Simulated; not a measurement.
# F_N in AlN (P6_3mc), charge +2

Aim: the structure, spin and electronic states of F_N in AlN (P6_3mc) with charge +2. The model is a cell of 72 host atoms with 1 N taken out and 1 F put in.

Method: plane-wave PAW DFT, r2SCAN; relaxation and single points of a defect supercell at fixed charge in a uniform background.

## (1) Set-up

The cell holds 72 atoms: 36 Al, 35 N and 1 F. Its edges and angles: a = 9.320 Å, b = 9.320 Å, c = 9.956 Å, α = 90.0°, β = 90.0°, γ = 120.0°. It derives from AlN (space group P6_3mc). Nearest the centre at fractional (0.556, 0.444, 0.440): F35 at 0.00 Å, Al26 at 1.89 Å, Al58 at 1.89 Å, Al34 at 1.89 Å, Al33 at 1.90 Å, N28 at 3.07 Å, N32 at 3.07 Å, N60 at 3.07 Å. The cell carries charge +2.

Coordinates:

```xyz
72
Lattice="9.3196 0.0000 0.0000 -4.6598 8.0710 0.0000 0.0000 0.0000 9.9565" Properties=species:S:1:pos:R:3 pbc="T T T"
Al    1.5533    0.8968    2.4852
Al    0.0000    1.7936    4.9743
N     1.5533    0.8968    4.3848
N     0.0000    1.7936    1.8957
Al    1.5533    0.8968    7.4634
Al    0.0000    1.7936    9.9525
N     1.5533    0.8968    9.3631
N     0.0000    1.7936    6.8739
Al    0.0000    3.5871    2.4852
Al   -1.5533    4.4839    4.9743
N     0.0000    3.5871    4.3848
N    -1.5533    4.4839    1.8957
Al    0.0000    3.5871    7.4634
Al   -1.5533    4.4839    9.9525
N     0.0000    3.5871    9.3631
N    -1.5533    4.4839    6.8739
Al   -1.5533    6.2774    2.4852
Al   -3.1065    7.1742    4.9743
N    -1.5533    6.2774    4.3848
N    -3.1065    7.1742    1.8957
Al   -1.5533    6.2774    7.4634
Al   -3.1065    7.1742    9.9525
N    -1.5533    6.2774    9.3631
N    -3.1065    7.1742    6.8739
Al    4.6598    0.8968    2.4852
Al    3.1065    1.7936    4.9743
N     4.6598    0.8968    4.3848
N     3.1065    1.7936    1.8957
Al    4.6598    0.8968    7.4634
Al    3.1065    1.7936    9.9525
N     4.6598    0.8968    9.3631
N     3.1065    1.7936    6.8739
Al    3.1065    3.5871    2.4852
Al    1.5533    4.4839    4.9743
F     3.1065    3.5871    4.3848
N     1.5533    4.4839    1.8957
Al    3.1065    3.5871    7.4634
Al    1.5533    4.4839    9.9525
N     3.1065    3.5871    9.3631
N     1.5533    4.4839    6.8739
Al    1.5533    6.2774    2.4852
Al    0.0000    7.1742    4.9743
N     1.5533    6.2774    4.3848
N     0.0000    7.1742    1.8957
Al    1.5533    6.2774    7.4634
Al    0.0000    7.1742    9.9525
N     1.5533    6.2774    9.3631
N     0.0000    7.1742    6.8739
Al    7.7663    0.8968    2.4852
Al    6.2130    1.7936    4.9743
N     7.7663    0.8968    4.3848
N     6.2130    1.7936    1.8957
Al    7.7663    0.8968    7.4634
Al    6.2130    1.7936    9.9525
N     7.7663    0.8968    9.3631
N     6.2130    1.7936    6.8739
Al    6.2130    3.5871    2.4852
Al    4.6598    4.4839    4.9743
N     6.2130    3.5871    4.3848
N     4.6598    4.4839    1.8957
Al    6.2130    3.5871    7.4634
Al    4.6598    4.4839    9.9525
N     6.2130    3.5871    9.3631
N     4.6598    4.4839    6.8739
Al    4.6598    6.2774    2.4852
Al    3.1065    7.1742    4.9743
N     4.6598    6.2774    4.3848
N     3.1065    7.1742    1.8957
Al    4.6598    6.2774    7.4634
Al    3.1065    7.1742    9.9525
N     4.6598    6.2774    9.3631
N     3.1065    7.1742    6.8739
```

The host's dielectric constants go in as inputs: (4.49, 4.49, 4.72) for the electrons alone, (8.15, 8.15, 9.65) with the ions, computed on the host (DFPT, PBEsol, on the r2SCAN cell), and a cell off the functional's own equilibrium shifts the ionic part.

The cell's shortest repeat is 9.3 Å.

## (2) Relaxation, r2SCAN

Each atom starts 0.05 Å or so off its site in a random direction: a symmetric start keeps its symmetry, and would miss off-centre moves and Jahn–Teller distortions. Forces are taken at one point at (¼, ¼, ¼). The cell holds 2 electrons fewer than the neutral one, with a uniform background that keeps it neutral on the whole.

Contents of qp2.relax/input.yaml:

```yaml
crystal:
  lattice:
    - [9.31956554, 9.0e-08, 0.0]
    - [-4.65978284, 8.07098046, 0.0]
    - [0.0, 0.0, 9.95647772]
  atoms:
    - { symbol: Al, position: [0.22222222, 0.11111111, 0.24960167] }
    - { symbol: Al, position: [0.11111111, 0.22222222, 0.49960167] }
    - { symbol: "N", position: [0.22222222, 0.11111111, 0.44039833] }
    - { symbol: "N", position: [0.11111111, 0.22222222, 0.19039833] }
    - { symbol: Al, position: [0.22222222, 0.11111111, 0.74960167] }
    - { symbol: Al, position: [0.11111111, 0.22222222, 0.99960167] }
    - { symbol: "N", position: [0.22222222, 0.11111111, 0.94039833] }
    - { symbol: "N", position: [0.11111111, 0.22222222, 0.69039833] }
    - { symbol: Al, position: [0.22222222, 0.44444444, 0.24960167] }
    - { symbol: Al, position: [0.11111111, 0.55555556, 0.49960167] }
    - { symbol: "N", position: [0.22222222, 0.44444444, 0.44039833] }
    - { symbol: "N", position: [0.11111111, 0.55555556, 0.19039833] }
    - { symbol: Al, position: [0.22222222, 0.44444444, 0.74960167] }
    - { symbol: Al, position: [0.11111111, 0.55555556, 0.99960167] }
    - { symbol: "N", position: [0.22222222, 0.44444444, 0.94039833] }
    - { symbol: "N", position: [0.11111111, 0.55555556, 0.69039833] }
    - { symbol: Al, position: [0.22222222, 0.77777778, 0.24960167] }
    - { symbol: Al, position: [0.11111111, 0.88888889, 0.49960167] }
    - { symbol: "N", position: [0.22222222, 0.77777778, 0.44039833] }
    - { symbol: "N", position: [0.11111111, 0.88888889, 0.19039833] }
    - { symbol: Al, position: [0.22222222, 0.77777778, 0.74960167] }
    - { symbol: Al, position: [0.11111111, 0.88888889, 0.99960167] }
    - { symbol: "N", position: [0.22222222, 0.77777778, 0.94039833] }
    - { symbol: "N", position: [0.11111111, 0.88888889, 0.69039833] }
    - { symbol: Al, position: [0.55555556, 0.11111111, 0.24960167] }
    - { symbol: Al, position: [0.44444444, 0.22222222, 0.49960167] }
    - { symbol: "N", position: [0.55555556, 0.11111111, 0.44039833] }
    - { symbol: "N", position: [0.44444444, 0.22222222, 0.19039833] }
    - { symbol: Al, position: [0.55555556, 0.11111111, 0.74960167] }
    - { symbol: Al, position: [0.44444444, 0.22222222, 0.99960167] }
    - { symbol: "N", position: [0.55555556, 0.11111111, 0.94039833] }
    - { symbol: "N", position: [0.44444444, 0.22222222, 0.69039833] }
    - { symbol: Al, position: [0.55555556, 0.44444444, 0.24960167] }
    - { symbol: Al, position: [0.44444444, 0.55555556, 0.49960167] }
    - { symbol: F, position: [0.55555556, 0.44444444, 0.44039833] }
    - { symbol: "N", position: [0.44444444, 0.55555556, 0.19039833] }
    - { symbol: Al, position: [0.55555556, 0.44444444, 0.74960167] }
    - { symbol: Al, position: [0.44444444, 0.55555556, 0.99960167] }
    - { symbol: "N", position: [0.55555556, 0.44444444, 0.94039833] }
    - { symbol: "N", position: [0.44444444, 0.55555556, 0.69039833] }
    - { symbol: Al, position: [0.55555556, 0.77777778, 0.24960167] }
    - { symbol: Al, position: [0.44444444, 0.88888889, 0.49960167] }
    - { symbol: "N", position: [0.55555556, 0.77777778, 0.44039833] }
    - { symbol: "N", position: [0.44444444, 0.88888889, 0.19039833] }
    - { symbol: Al, position: [0.55555556, 0.77777778, 0.74960167] }
    - { symbol: Al, position: [0.44444444, 0.88888889, 0.99960167] }
    - { symbol: "N", position: [0.55555556, 0.77777778, 0.94039833] }
    - { symbol: "N", position: [0.44444444, 0.88888889, 0.69039833] }
    - { symbol: Al, position: [0.88888889, 0.11111111, 0.24960167] }
    - { symbol: Al, position: [0.77777778, 0.22222222, 0.49960167] }
    - { symbol: "N", position: [0.88888889, 0.11111111, 0.44039833] }
    - { symbol: "N", position: [0.77777778, 0.22222222, 0.19039833] }
    - { symbol: Al, position: [0.88888889, 0.11111111, 0.74960167] }
    - { symbol: Al, position: [0.77777778, 0.22222222, 0.99960167] }
    - { symbol: "N", position: [0.88888889, 0.11111111, 0.94039833] }
    - { symbol: "N", position: [0.77777778, 0.22222222, 0.69039833] }
    - { symbol: Al, position: [0.88888889, 0.44444444, 0.24960167] }
    - { symbol: Al, position: [0.77777778, 0.55555556, 0.49960167] }
    - { symbol: "N", position: [0.88888889, 0.44444444, 0.44039833] }
    - { symbol: "N", position: [0.77777778, 0.55555556, 0.19039833] }
    - { symbol: Al, position: [0.88888889, 0.44444444, 0.74960167] }
    - { symbol: Al, position: [0.77777778, 0.55555556, 0.99960167] }
    - { symbol: "N", position: [0.88888889, 0.44444444, 0.94039833] }
    - { symbol: "N", position: [0.77777778, 0.55555556, 0.69039833] }
    - { symbol: Al, position: [0.88888889, 0.77777778, 0.24960167] }
    - { symbol: Al, position: [0.77777778, 0.88888889, 0.49960167] }
    - { symbol: "N", position: [0.88888889, 0.77777778, 0.44039833] }
    - { symbol: "N", position: [0.77777778, 0.88888889, 0.19039833] }
    - { symbol: Al, position: [0.88888889, 0.77777778, 0.74960167] }
    - { symbol: Al, position: [0.77777778, 0.88888889, 0.99960167] }
    - { symbol: "N", position: [0.88888889, 0.77777778, 0.94039833] }
    - { symbol: "N", position: [0.77777778, 0.88888889, 0.69039833] }
  host:
    repeats: [3, 3, 2]
    atoms:
      - { symbol: Al, position: [0.66666667, 0.33333333, 0.49920333] }
      - { symbol: Al, position: [0.33333333, 0.66666667, 0.99920333] }
      - { symbol: "N", position: [0.66666667, 0.33333333, 0.88079667] }
      - { symbol: "N", position: [0.33333333, 0.66666667, 0.38079667] }
total_charge: 2
basis:
  ecutwfc: 500
  xc_grid: 2
hamiltonian:
  xc: r2scan
  pseudopotentials: { kind: paw, paw: { folder: soft_1 } }
kpoints:
  mp_grid: { grid: [1, 1, 1], shift: [0.25, 0.25, 0.25] }
scf:
  occupations: { method: fixed }
  max_iter: 80
output:
  forces: true
  charged_corrections:
    epsilon: [4.49, 4.49, 4.72]
    static_epsilon: [8.15, 8.15, 9.65]
    defect_position: [0.555556, 0.444444, 0.440398]
relax:
  f_tol: 0.02
  max_steps: 80
  random_displacement: { amplitude: 0.05, seed: 2816 }
checkpoint:
  write: "../qp2.relax.run"
  compress: false
  write_wavefunctions: true
  write_every: 100000
```

The run is started by

```
$ dft run input.yaml --threads 4 --pin off --max-ram 7536MiB --backend cpu --events-out ev --progress --plain --runs-dir out
```

Numbers of over 12 decimals in the logs are rounded to 6 here.

The program printed:

```text
[... repeated set-up lines and file paths are left out, and long positions are rounded to six places ...]
Engine: dft, aarch64-unknown-linux-gnu
Pseudopotentials: kind: paw
Pseudopotential: Al, paw, valence charge 3, recommended cutoff 500 eV (meta_gga), soft_1/Al.paw
Pseudopotential: N, paw, valence charge 5, recommended cutoff 500 eV (meta_gga), soft_1/N.paw
Pseudopotential: F, paw, valence charge 7, recommended cutoff 500 eV (meta_gga), soft_1/F.paw
Functional definition: r2SCAN
  parameter k0 = 0.174
  parameter k1 = 0.065
  parameter a1 = 4.9479
  exchange = r2scan_x(k0 = k0, k1 = k1, a1 = a1)
  correlation = r2scan_c
Crystal: 72 atoms, lattice volume = 748.907 Å³
Basis set: ecut = 500 eV, 18913 PW (Γ), exchange–correlation on 144×144×150 points (8 copies of the dense FFT grid, shifted against one another)
Bands: 216, of which v1, the nominal top of the filled ones, is band 144 counted from 1 (143 counted from 0)
Symmetry: 1 space group operations
k-points: 1
Non-local potential: Al, projectors of the file, l = 0: 2, l = 1: 2, l = 2: 1
Non-local potential: N, projectors of the file, l = 0: 2, l = 1: 2, l = 2: 1
Non-local potential: F, projectors of the file, l = 0: 2, l = 1: 2, l = 2: 1
PAW form: soft (Blöchl's): semilocal exchange-correlation on the pseudo side does not see the compensation charge
PAW frozen core: Al, regenerated for the run's functional (the file was generated under x = pbe(κ = 0.804, μ = 0.219515), c = pbe(β = 0.066725))
PAW frozen core: N, regenerated for the run's functional (the file was generated under x = pbe(κ = 0.804, μ = 0.219515), c = pbe(β = 0.066725))
PAW frozen core: F, regenerated for the run's functional (the file was generated under x = pbe(κ = 0.804, μ = 0.219515), c = pbe(β = 0.066725))
PAW one-centre angular grid: Al, 302 points (default); XC on 160 Gauss nodes
PAW one-centre angular grid: N, 302 points (default); XC on 160 Gauss nodes
PAW one-centre angular grid: F, 302 points (default); XC on 160 Gauss nodes
Initial density: superposition of atomic densities (chi_scale 0.1, normalization cell, long waves kept (reshape's long-wave potential 0.52 eV rms))
Initial wavefunctions: pseudopotential atomic-orbital guess
Functional: x = r2scan, c = r2scan; τ floored in thin density (d = 2e-4 eV/Å³)
SCF iter   1: F=—  HF=-33924.605458 eV  |F-HF|=—  |Δ(HF+E_count)|=         —  Δρ=1.56e-1  dr2=2.47e2  dr2_τ=2.17e1  ethr=3.10e-3  ⟨swp⟩=5.0  Hψ=691  notcnv=0  defer=66
preconditioner: auto → Resta (q_TF=auto, 2.327 Å⁻¹)  ε∞=3.2  [insulator: Δε(μ)=4.374 eV  Ē_g=15.398 eV  n_scr=156 (ndim 8)  ℏωp=23.0 eV  f_vac=0.000  ε∞_Penn≈3.2]
SCF iter   2: F=—  HF=-33861.450943 eV  |F-HF|=—  |Δ(HF+E_count)|=    6.32e1  Δρ=5.67e-2  dr2=1.96e1  dr2_τ=5.22e0  ethr=3.10e-3  ⟨swp⟩=6.0  Hψ=638  notcnv=0  defer=69
SCF iter   3: F=—  HF=-33862.708017 eV  |F-HF|=—  |Δ(HF+E_count)|=    1.26e0  Δρ=2.71e-2  dr2=4.82e0  dr2_τ=2.21e-1  ethr=3.10e-3  ⟨swp⟩=4.0  Hψ=603  notcnv=0  defer=70
SCF iter   4: F=—  HF=-33862.670156 eV  |F-HF|=—  |Δ(HF+E_count)|=   3.79e-2  Δρ=9.33e-3  dr2=4.02e-1  dr2_τ=4.84e-2  ethr=1.67e-3  ⟨swp⟩=4.0  Hψ=344  notcnv=0  defer=70
SCF iter   5: F=—  HF=-33862.626131 eV  |F-HF|=—  |Δ(HF+E_count)|=   4.40e-2  Δρ=1.83e-3  dr2=2.02e-2  dr2_τ=2.04e-3  ethr=1.40e-4  ⟨swp⟩=4.0  Hψ=374  notcnv=0  defer=70
SCF iter   6: F=—  HF=-33862.631406 eV  |F-HF|=—  |Δ(HF+E_count)|=   5.28e-3  Δρ=4.15e-4  dr2=1.23e-3  dr2_τ=1.24e-4  ethr=7.01e-6  ⟨swp⟩=4.0  Hψ=297  notcnv=0  defer=70
SCF iter   7: F=—  HF=-33862.631080 eV  |F-HF|=—  |Δ(HF+E_count)|=   3.27e-4  Δρ=1.94e-4  dr2=2.70e-4  dr2_τ=4.32e-5  ethr=4.27e-7  ⟨swp⟩=2.0  Hψ=362  notcnv=0  defer=70
SCF iter   8: F=—  HF=-33862.631036 eV  |F-HF|=—  |Δ(HF+E_count)|=   4.40e-5  Δρ=3.78e-5  dr2=1.18e-5  dr2_τ=6.63e-7  ethr=9.37e-8  ⟨swp⟩=2.0  Hψ=289  notcnv=0  defer=70
SCF iter   9: F=-33862.631035 eV  HF=-33862.631036 eV  |F-HF|=1.34e-6  |Δ(HF+E_count)|=   4.20e-7  Δρ=1.37e-5  dr2=1.97e-6  dr2_τ=1.16e-7  ethr=3.47e-9  ⟨swp⟩=4.0  Hψ=511  notcnv=0
SCF 1 converged in 9 iterations: F = -33862.631035 eV  dr2 = 1.97e-6
  greatest PAW one-centre occupation: 0.935 electrons in one spin orbital (limit 2), on the F atom at site 34 (counted from 0), in its partial waves of l = 0
relax step   1: F+E_penalty+E_count = -33862.63103488 eV  Δ(F+E_penalty+E_count) = +0.000e0 eV  max|allowed force component| = 5.456e0 eV/Å  Δτ_max = 0.0000 Å  (9 SCF iters, dr2 threshold 1.00e-5 eV, accepted)
[...]
relax step   2: F+E_penalty+E_count = -33865.91358177 eV  Δ(F+E_penalty+E_count) = -3.283e0 eV  max|allowed force component| = 2.615e0 eV/Å  Δτ_max = 0.1385 Å  (6 SCF iters, dr2 threshold 1.00e-4 eV, accepted)
relax step   3: F+E_penalty+E_count = -33867.16368518 eV  Δ(F+E_penalty+E_count) = -1.250e0 eV  max|allowed force component| = 6.270e-1 eV/Å  Δτ_max = 0.1454 Å  (6 SCF iters, dr2 threshold 1.00e-4 eV, accepted)
relax step   4: F+E_penalty+E_count = -33867.22390747 eV  Δ(F+E_penalty+E_count) = -6.022e-2 eV  max|allowed force component| = 3.581e-1 eV/Å  Δτ_max = 0.0807 Å  (5 SCF iters, dr2 threshold 2.46e-5 eV, accepted)
relax step   5: F+E_penalty+E_count = -33867.23444622 eV  Δ(F+E_penalty+E_count) = -1.054e-2 eV  max|allowed force component| = 1.914e-1 eV/Å  Δτ_max = 0.0371 Å  (5 SCF iters, dr2 threshold 8.02e-6 eV, accepted)
relax step   6: F+E_penalty+E_count = -33867.24662213 eV  Δ(F+E_penalty+E_count) = -1.218e-2 eV  max|allowed force component| = 1.848e-1 eV/Å  Δτ_max = 0.0508 Å  (5 SCF iters, dr2 threshold 1.05e-5 eV, accepted)
relax step   7: F+E_penalty+E_count = -33867.26410208 eV  Δ(F+E_penalty+E_count) = -1.748e-2 eV  max|allowed force component| = 1.923e-1 eV/Å  Δτ_max = 0.0963 Å  (6 SCF iters, dr2 threshold 9.76e-6 eV, accepted)
relax step   8: F+E_penalty+E_count = -33867.27858063 eV  Δ(F+E_penalty+E_count) = -1.448e-2 eV  max|allowed force component| = 9.283e-2 eV/Å  Δτ_max = 0.0850 Å  (5 SCF iters, dr2 threshold 3.45e-5 eV, accepted)
relax step   9: F+E_penalty+E_count = -33867.28027163 eV  Δ(F+E_penalty+E_count) = -1.691e-3 eV  max|allowed force component| = 8.340e-2 eV/Å  Δτ_max = 0.0353 Å  (5 SCF iters, dr2 threshold 2.01e-6 eV, accepted)
relax step  10: F+E_penalty+E_count = -33867.28147008 eV  Δ(F+E_penalty+E_count) = -1.198e-3 eV  max|allowed force component| = 2.152e-2 eV/Å  Δτ_max = 0.0111 Å  (5 SCF iters, dr2 threshold 1.62e-6 eV, accepted)
relax step  11: F+E_penalty+E_count = -33867.28158999 eV  Δ(F+E_penalty+E_count) = -1.199e-4 eV  max|allowed force component| = 2.007e-2 eV/Å  Δτ_max = 0.0062 Å  (5 SCF iters, accepted)
[...]
relax step  12: F+E_penalty+E_count = -33867.28165179 eV  Δ(F+E_penalty+E_count) = -6.180e-5 eV  max|allowed force component| = 7.316e-3 eV/Å  Δτ_max = 0.0014 Å  (5 SCF iters, accepted)
NSCF: frozen V_eff on 1 k-points
the band table was solved once a step of the walk had ended and its energy, with any forces and stress, was formed, with the checks that follow a solve (1176 applications of the Hamiltonian). They found nothing against the state; [...]
iter 1 solved again at ethr=6.94e-12 eV; its pass at ethr=3.10e-3 eV (dr2=2.00e-8 eV) is discarded
SCF iter   1: F=—  HF=-33867.281652 eV  |F-HF|=—  |Δ(HF+E_count)|=         —  Δρ=1.73e-6  dr2=2.00e-8  dr2_τ=2.05e-9  ethr=6.94e-12  ⟨swp⟩=1.0  Hψ=602  notcnv=0
SCF iter   2: F=-33867.281652 eV  HF=-33867.281652 eV  |F-HF|=2.02e-9  |Δ(HF+E_count)|=   1.46e-9  Δρ=9.15e-7  dr2=5.99e-9  dr2_τ=2.65e-10  ethr=6.94e-12  ⟨swp⟩=3.0  Hψ=403  notcnv=0
SCF 13 converged in 2 iterations: F = -33867.281652 eV  dr2 = 5.99e-9
NSCF: frozen V_eff on 1 k-points
the band table was solved once a step of the walk had ended and its energy, with any forces and stress, was formed, with the checks that follow a solve (772 applications of the Hamiltonian). They found nothing against the state; [...]
SCF converged after 2 iterations
Free energy (F): -33867.281652 eV
Harris-Foulkes:  -33867.281652 eV  (|F-HF|=2.02e-9)
Internal energy: -33867.281652 eV  (E = F + TS)
E sigma→0 (E₀):  -33867.281652 eV
Fermi energy:    6.691425 eV
--- Per-component energies (eV) ---
  E_band       = 353.427900
  E_kinetic    = 5722.667404
  E_local      = -8040.079751  (includes V_loc(G=0)·N_el)
  E_nonlocal   = 1618.801607
  E_hartree    = 3005.092019
  E_xc         = -3466.148878
  E_vxc        = -4247.732747  (∫ρ·V_xc dr)
  E_paw        = -21855.067814  (= ΣΔE_a)
  E_vpaw       = -939.080846  (= ΣTr[D̂ρ^β])
  E_aug_tail   = 0.000646  (compensation charges beyond the density's cutoff)
  E_vtau       = 228.667598  (kinetic-family band-sum trace: ∫τ·v_τ [+ j·A + Jᵃ·Aᵃ] dr)
  E_ewald      = -10849.316834
  E_core_change = -3.230051  (= ΣΔE_core)
  E_smearing   = -0.000000  (= −TS)
  E_closure    = 0.000000  (closes the sum)
  E_deformation_potential = 34.431003  (in the stress; not in F)
  Σ components = -33867.281652   (vs F -33867.281652, Δ=0.00e0)
--- Forces (eV/Å), atoms counted from 1 ---
  atom   1  Al    -0.00422179     0.00283220     0.00053502
  atom   2  Al     0.00419996    -0.00262109    -0.00103070
  [... 23 atoms left out ...]
  atom  26  Al     0.00221574    -0.00043261    -0.00142008
  [... 1 atom left out ...]
  atom  28  N      0.00519826    -0.00476632     0.00033215
  [... 3 atoms left out ...]
  atom  32  N      0.00459855    -0.00420519     0.00070678
  atom  33  Al    -0.00443564     0.00301739     0.00003324
  atom  34  Al     0.00187677    -0.00127358     0.00181407
  atom  35  F     -0.00024176     0.00009078     0.00046471
  [... 4 atoms left out ...]
  atom  40  N      0.00461643    -0.00307998    -0.00146608
  [... 17 atoms left out ...]
  atom  58  Al     0.00141429    -0.00198409    -0.00116073
  [... 1 atom left out ...]
  atom  60  N      0.00615719    -0.00317539     0.00005647
  [... 3 atoms left out ...]
  atom  64  N      0.00552019    -0.00275291     0.00050496
  [... 8 atoms left out ...]
  max |Σ_I F_I| component: 2.26e-2 eV/Å
--- Charged-cell corrections in eV (Makov–Payne, q = +2.000 e, ε = [8.150, 8.150, 9.650]) ---
  F (periodic)     = -33867.281652  (uncorrected; the corrections below are reported, never added to it)
  E_corr1          = +1.051110  (monopole, q²α_M/2ε̄L, of the cell on which ε is isotropic)
  F Makov-Payne    = -33866.230542  (F + E_corr1; no measured alignment; for a localised charge, not one spread in a band: unchecked)
  no potential alignment in this run, which stands beside a crystal: run the host's input off dft write-host-input, and read the two finished runs by dft place-levels (neither reads a slab, a wire or a sheet, whose cell leaves a vacuum)
--- Band table (eV) ---
  k-point 0: bands = ["-20.1475", "-8.7337", "-8.4789", "-8.3919", [... 208 left out ...] "17.7539", "17.7846", "17.7908", "17.8347"]
--- Relaxed structure (12 steps of the walk, 12 accepted, 0 SCFs on fresh bases) ---
  F+E_penalty+E_count = -33867.28165179 eV   max|allowed force component| = 7.316e-3 eV/Å
  atoms:
    - { symbol: Al, position: [0.221476, 0.110960, 0.248733] }
    - { symbol: Al, position: [0.109837, 0.221439, 0.500786] }
    [... 23 atoms left out ...]
    - { symbol: Al, position: [0.434123, 0.201056, 0.507921] }
    [... 1 atom left out ...]
    - { symbol: N, position: [0.443430, 0.219099, 0.189010] }
    [... 3 atoms left out ...]
    - { symbol: N, position: [0.445875, 0.223924, 0.692725] }
    - { symbol: Al, position: [0.556043, 0.444464, 0.192781] }
    - { symbol: Al, position: [0.434428, 0.566060, 0.507922] }
    - { symbol: F, position: [0.555772, 0.444698, 0.455907] }
    [... 4 atoms left out ...]
    - { symbol: N, position: [0.445949, 0.554565, 0.692732] }
    [... 17 atoms left out ...]
    - { symbol: Al, position: [0.799435, 0.566354, 0.507923] }
    [... 1 atom left out ...]
    - { symbol: N, position: [0.781410, 0.557076, 0.189002] }
    [... 3 atoms left out ...]
    - { symbol: N, position: [0.776566, 0.554598, 0.692732] }
    [... 8 atoms left out ...]
```

Run time: 2.3 min. Hardware: 4 threads of Arm Neoverse V1, shared host; peak memory 1.6 GiB; 8.9 min of CPU time.

(Continued in part 2 of 2.)

[Logs are printed without paths, hosts, clocks, repeated set-up lines and the standing remarks that a program may print on its own settings, such as how far it seeks lower states.]

[Hosts, paths, dates, database ids (printed as entryN), source tags and the programs' standing remarks are cut or masked in the printed files.]

[A defect's name tells the site on which it was built; relaxed atoms can leave that site.]

[For some hosts the program warned that the k-mesh of the response run may be too coarse for force constants and the static dielectric constant; such warnings are not shown here.]
